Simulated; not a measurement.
# CoSi2 (Fm-3m): free strain along [001] against strain, fitted and tested on a withheld row

The database entry behind the starting cell differs from later determinations by our own check (0.1 to 0.3 % short, probably kX units), so it need not match the best structure at ambient conditions.

System: CoSi2 (Fm-3m), 2 Si and 1 Co in the cell. From the study “CoSi2 (Fm-3m): modes against biaxial strain in the (001) plane”.

Method: DFT PBEsol, scalar-relativistic, plane waves, PAW; PAW set soft_1. Settings shared by all rows: cutoff 420 eV. The runs are without spin polarisation, although the cell has an odd electron count. The PAW files were made for PBE; the program adapts parts of them to the functional of the run, but their partial waves stay those of PBE, an approximation that was not tested in this session. Only the zone centre was solved, so an instability at another wavevector cannot show here.

Stress is positive in compression; energies are extrapolated to zero smearing, and E0 is that at rest; the edges not held and the atoms are relaxed in each cell; all runs use 16×16×16 k points and Methfessel-Paxton smearing of 0.2 eV.

Results; the value marked ? is withheld:

| strain (%) | free strain along [001] (%) |
| --- | --- |
| -4 | 5.574 |
| -3 | ? |
| -2 | 2.647 |
| -1 | 1.273 |
| 0 | 0.000 |
| 1 | -1.170 |
| 2 | -2.238 |
| 3 | -3.200 |
| 4 | -4.068 |

**Question.** What free strain along [001] should the row at strain = -3 % hold? Fit a suitable law to the other rows.

**Law.** A free edge answers a strain in proportion at first, so a cubic holds the ratio and its change. In symbols, y = c0 + c1 x + c2 x² + c3 x³, both in %, with free strain along [001] in %.

**Fit.** Least squares on 8 rows gives c0 = 0.0089007, c1 = -1.2236, c2 = 0.046785 and c3 = 0.0011688.

| strain (%) | computed | fit | computed − fit |
| --- | --- | --- | --- |
| -4 | 5.574 | 5.5771 | -0.0031 |
| -2 | 2.647 | 2.6339 | 0.0131 |
| -1 | 1.273 | 1.2781 | -0.0051 |
| 0 | 0.000 | 0.0089 | -0.0089 |
| 1 | -1.170 | -1.1667 | -0.0033 |
| 2 | -2.238 | -2.2418 | 0.0038 |
| 3 | -3.200 | -3.2093 | 0.0093 |
| 4 | -4.068 | -4.0621 | -0.0059 |

At zero strain the ratio is −c1 = 1.22, which for a (001) plane of a cubic crystal is 2 C12/C11.

**Prediction.** At strain = -3 % the law predicts 4.0692 %. The computed value is 4.087 %, 0.0178 above the prediction (0.4 % of it). The row lies between fitted rows, so this is an interpolation. The miss is 2.4 times the rms residual of the fit, 0.0073.

Wall times in the study that this comes from, which may hold more runs than are used here (PBEsol, CoSi2, 3 atoms, cutoff 420 eV), all on 4 threads of Intel Xeon at 2.50GHz (Skylake/Cascade Lake), shared host:

| run | k-mesh | runs | wall time |
| --- | --- | --- | --- |
| cell relaxation | 14×14×14 | 1 | 24 s |
| cell relaxation | 16×16×16 | 9 | 22 to 58 s each |
| DFPT phonons | 16×16×16 | 9 | 59 s to 2.5 min each |

[Hosts, paths, dates, database ids (printed as entryN), source tags and the programs' standing remarks are cut or masked in the printed files.]
